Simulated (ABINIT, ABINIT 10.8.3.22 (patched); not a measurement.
# How slowly RPA converges: LiBr (Fm-3m)

How does the RPA correlation energy of LiBr (Fm-3m) approach its basis limit?

Main program and level: ABINIT 10.8.3.22 (patched build); PBE and many-body steps on it, plane waves.

This is a report of a sequence of runs, with most program output left out.

### 1. The structure

Symmetry: Fm-3m, No. 225, cubic system. Conventional cell: a = 5.501 Å, b = 5.501 Å, c = 5.501 Å, α = 90.00°, β = 90.00°, γ = 90.00°. Nearest to Li lie 6 Br at 2.75 Å. Br has 6 Li at 2.75 Å nearest. Farther neighbours and most contacts between anions are not listed.

The cell and positions come from the Crystallography Open Database and are kept as given unless a step says otherwise.

### 2. Empty states on the mesh, 4×4×4 mesh, 255 bands

This step: ABINIT 10.8.3.22 (patched build); DFT, PBE, plane waves, norm-conserving pseudopotentials.

The sums over transitions need many empty states on a uniform mesh; this step solves for them.

The input, run.abi:

```
acell 3*1.0 Angstrom
rprim 
  0.000000000000 2.750650000000 2.750650000000
  2.750650000000 0.000000000000 2.750650000000
  2.750650000000 2.750650000000 0.000000000000
ntypat 2
znucl 3 35
natom 2
typat 1 2
xred 
  0.000000000000 0.000000000000 0.000000000000
  0.500000000000 0.500000000000 0.500000000000
pp_dirpath "pseudos"
pseudos "Li.upf, Br.upf"
ecut 33
ngkpt 4 4 4
nshiftk 1
shiftk 0 0 0
kptopt 1
chksymbreak 0
iscf -2
irdden 1
istwfk *1
nband 255
nbdbuf 22
tolwfr 1e-09
nstep 60
prtvol 0
indata_prefix "in"
outdata_prefix "out"
tmpdata_prefix "tmp"
```

The run is started by

```sh
abinit run.abi > log
```

Elapsed: 2.8 min, on 1 MPI rank of Arm Neoverse V2, shared host; peak memory 0.14 GiB.

Numbers from this step:

| Property | Result |
| --- | --- |
| gap | 4.938 eV |
| k of the valence top | 0, 0, 0 |
| k of the conduction bottom | 0, 0, 0 |
| least direct gap | 4.938 eV |
| k points computed | 8 |
| lowest point of the top converged band, above the valence top | 170.6391 eV |

On this mesh the gap is 4.938 eV.

The density comes from a self-consistent run that is not shown.

### 3. RPA energy: 4×4×4 mesh, 42 bands, screening to 65.3 eV

The RPA dielectric matrix is built and inverted for each q.

This step: RPA screening on PBE, plane waves, norm-conserving pseudopotentials.

Changes to run.abi since step 2:

```diff
@@ -20,10 +20,15 @@
 chksymbreak 0
-iscf -2
-irdden 1
 istwfk *1
-nband 255
-nbdbuf 22
-tolwfr 1e-09
-nstep 60
-prtvol 0
+occopt 1
+irdwfk 1
+optdriver 3
+nband 42
+ecuteps 2.4
+inclvkb 2
+awtr 1
+symchi 1
+gwcalctyp 1
+nfreqre 0
+nfreqim 8
+gwrpacorr 1
 indata_prefix "in"
```

The run is started by

```sh
abinit run.abi > log
```

Elapsed: 7.7 s, on 1 MPI rank; peak memory 0.15 GiB.

Numbers from this step:

- ε∞ with local fields, on this mesh, along the program's q direction: 3.326
- the same without local fields: 3.930
- plasma frequency: 18.20 eV
- plane waves in the screening matrix: 59
- RPA correlation energy: -6.994 eV

Local fields lower ε∞ by 15 %. On a Γ-centred mesh this coarse the value itself is usually too large, while a short band sum pulls it down.

### 4. RPA energy: 4×4×4 mesh, 85 bands, screening to 108.8 eV

Changes to run.abi since step 3:

```diff
@@ -24,4 +24,4 @@
 optdriver 3
-nband 42
-ecuteps 2.4
+nband 85
+ecuteps 4
 inclvkb 2
```

The run is started by

```sh
abinit run.abi > log
```

Run time: 24 s. Hardware: 1 MPI rank; peak memory 0.26 GiB.

Numbers from this step:

| Quantity | Value |
| --- | --- |
| ε∞ with local fields, on this mesh, along the program's q direction | 3.322 |
| the same without local fields | 3.932 |
| plasma frequency | 18.20 eV |
| plane waves in the screening matrix | 113 |
| RPA correlation energy | -8.937 eV |

### 5. RPA energy: 4×4×4 mesh, 153 bands, screening to 163.3 eV

Changes to run.abi since step 4:

```diff
@@ -24,4 +24,4 @@
 optdriver 3
-nband 85
-ecuteps 4
+nband 153
+ecuteps 6
 inclvkb 2
```

The run is started by

```sh
abinit run.abi > log
```

It took 71 s on 1 MPI rank; peak memory 0.49 GiB.

This step gave:

```yaml
eps_infinity_with_local_fields_on_this_mesh_along_the_program_s_q_direction: 3.322
the_same_without_local_fields: 3.933
plasma_frequency: 18.20 eV
plane_waves_in_the_screening_matrix: 181
rpa_correlation_energy: -10.13 eV
```

### 6. RPA energy: 4×4×4 mesh, 233 bands, screening to 215 eV

Changes to run.abi since step 5:

```diff
@@ -24,4 +24,4 @@
 optdriver 3
-nband 153
-ecuteps 6
+nband 233
+ecuteps 7.9
 inclvkb 2
```

The run is started by

```sh
abinit run.abi > log
```

Elapsed: 3.9 min, on 1 MPI rank; peak memory 0.93 GiB.

This step gave:

| Item | Value |
| --- | --- |
| ε∞ with local fields, on this mesh, along the program's q direction | 3.322 |
| the same without local fields | 3.933 |
| plasma frequency | 18.20 eV |
| plane waves in the screening matrix | 307 |
| RPA correlation energy | -10.94 eV |

### 7. RPA energy: 4×4×4 mesh, 85 bands, screening to 136.1 eV, 2 frequencies

Changes to run.abi since step 6:

```diff
@@ -24,4 +24,4 @@
 optdriver 3
-nband 233
-ecuteps 7.9
+nband 85
+ecuteps 5
 inclvkb 2
@@ -31,3 +31,3 @@
 nfreqre 0
-nfreqim 8
+nfreqim 2
 gwrpacorr 1
```

The run is started by

```sh
abinit run.abi > log
```

Wall time 22 s (1 MPI rank); peak memory 0.3 GiB.

This step gave:

```
ε∞ with local fields, on this mesh, along the program's q direction : 3.321
the same without local fields                                       : 3.932
plasma frequency                                                    : 18.20 eV
plane waves in the screening matrix                                 : 169
RPA correlation energy                                              : -9.572 eV
```

### 8. The rungs together

Times are wall times on 1 MPI rank of Arm Neoverse V2, shared host, good to a factor of about two.

```csv
bands,cutoff (eV),plane waves,frequencies,E_c (eV/atom),time
42,65.3,59,8,-3.497,7.7 s
85,108.8,113,8,-4.469,24 s
153,163.3,181,8,-5.064,71 s
233,215,307,8,-5.469,3.9 min
85,136.1,169,2,-4.786,22 s
```

### 9. Results

```json
{"4×4×4 mesh, 42 bands, screening to 65.3 eV": "-3.497 eV/atom", "4×4×4 mesh, 85 bands, screening to 108.8 eV": "-4.469 eV/atom", "4×4×4 mesh, 153 bands, screening to 163.3 eV": "-5.064 eV/atom", "4×4×4 mesh, 233 bands, screening to 215 eV": "-5.469 eV/atom", "limit by the two highest rungs": "-6.26 eV/atom"}
```

In words: Rows off the diagonal of bands and cutoff are checks and stay out of the ladder. The energy is still falling: −0.405 eV/atom over the last rung. A line in cutoff^(−3/2) puts the limit near -6.26 eV/atom, 14 % beyond the top rung; the pair below gives -5.77, so the estimate is rough. The value holds the valence electrons of these pseudopotentials alone, on one mesh; differences between structures converge far faster than the total.

[Paths, hosts, dates, memory and timing lines, banners, echoed tables and standing remarks are left out of the program output.]

[Logs are printed without paths, hosts, clocks, repeated set-up lines and the standing remarks that a program may print on its own settings, such as how far it seeks lower states.]

[Runs of the session that timed out or met a known fault of the program may be left out.]

[Hosts, paths, dates, database ids (printed as entryN), source tags and the programs' standing remarks are cut or masked in the printed files.]

[G0W0 gaps are taken among the corrected bands and points alone; a level outside them can change the order at an edge.]

[Where the unnamed code stands beside ABINIT at settings called matched, ABINIT's density can come from a denser mesh and the files from another edition; pairs whose starting gaps differed by over 0.03 eV were left out, so agreement reads better than it is.]
